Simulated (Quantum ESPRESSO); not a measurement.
# Calculated records

**C (Diamond): zone-centre phonons**

The structure is cubic, space group Fd-3m (No. 227). Conventional cell: a = 3.537 Å, b = 3.537 Å, c = 3.537 Å, α = 90.00°, β = 90.00°, γ = 90.00°. C has 4 C at 1.53 Å nearest.

```
C
1.0
    -1.76874    0.00000    1.76874
     0.00000    1.76874    1.76874
    -1.76874    1.76874    0.00000
C
2
Direct
  0.50000 0.50000 0.50000
  0.25000 0.25000 0.25000
```

```yaml
method: DFT LDA, scalar-relativistic, plane waves, PseudoDojo norm-conserving pseudopotentials
program: Quantum ESPRESSO 7.5
settings_of_one_run: cutoff 90 Ry, 12×12×12 k-mesh, fixed occupations, response threshold 1.00e-18, field response on, q point (0, 0, 0)
notes: These are harmonic frequencies at zero temperature: anharmonic shifts and linewidths and thermal expansion are left out.
space_group_after_relaxation: Fd-3m
volume_per_atom: 5.53 Å³
gap_on_the_k_mesh: 4.23 eV
highest_optical_zone_centre_mode_no_lo_to_term: 1322 cm⁻¹
mean_high_frequency_dielectric_constant: 5.71
imaginary_optical_modes_at_the_zone_centre_no_q_mesh_in_this_session: none
```

At the LDA level the optical modes of C (Diamond) at the zone centre lie at 1322 cm⁻¹. Over the series in V/V0 the highest listed mode runs from 1246.1 to 1406.4 cm⁻¹.

Measured cost of this study's runs, whether or not they are used above (LDA, C, 2 atoms), on shared hosts:

| program | run | k-mesh | cutoff | hardware | runs | wall time |
| --- | --- | --- | --- | --- | --- | --- |
| Quantum ESPRESSO's pw.x | SCF | 8×8×8 | 90 Ry | 4 MPI ranks of Arm Neoverse V2 | 1 | 1.2 s |
| Quantum ESPRESSO's pw.x | cell relaxation | 12×12×12 | 108 Ry | 4 MPI ranks of Arm Neoverse V2 | 1 | 7.8 s |
| Quantum ESPRESSO's pw.x | SCF | 12×12×12 | 90 Ry | 4 MPI ranks of Arm Neoverse V2 | 5 | 2.2 to 2.3 s each |
| Quantum ESPRESSO's ph.x | phonons by linear response | 12×12×12 | 90 Ry | 4 MPI ranks of Arm Neoverse V2 | 5 | 19 to 20 s each |
| Quantum ESPRESSO's dynmat.x | zone-centre modes, IR and Raman | 12×12×12 | 90 Ry | 1 thread of Arm Neoverse V2 | 1 | 0.51 s |

Each time is that of one step. Some steps read the files of earlier runs, which need not all be listed here.

[Host names and launcher messages were left out of these logs when they were recorded.]

[Logs are printed without paths, hosts, clocks, repeated set-up lines and the standing remarks that a program may print on its own settings, such as how far it seeks lower states.]

[Hosts, paths, dates, database ids (printed as entryN), source tags and the programs' standing remarks are cut or masked in the printed files.]
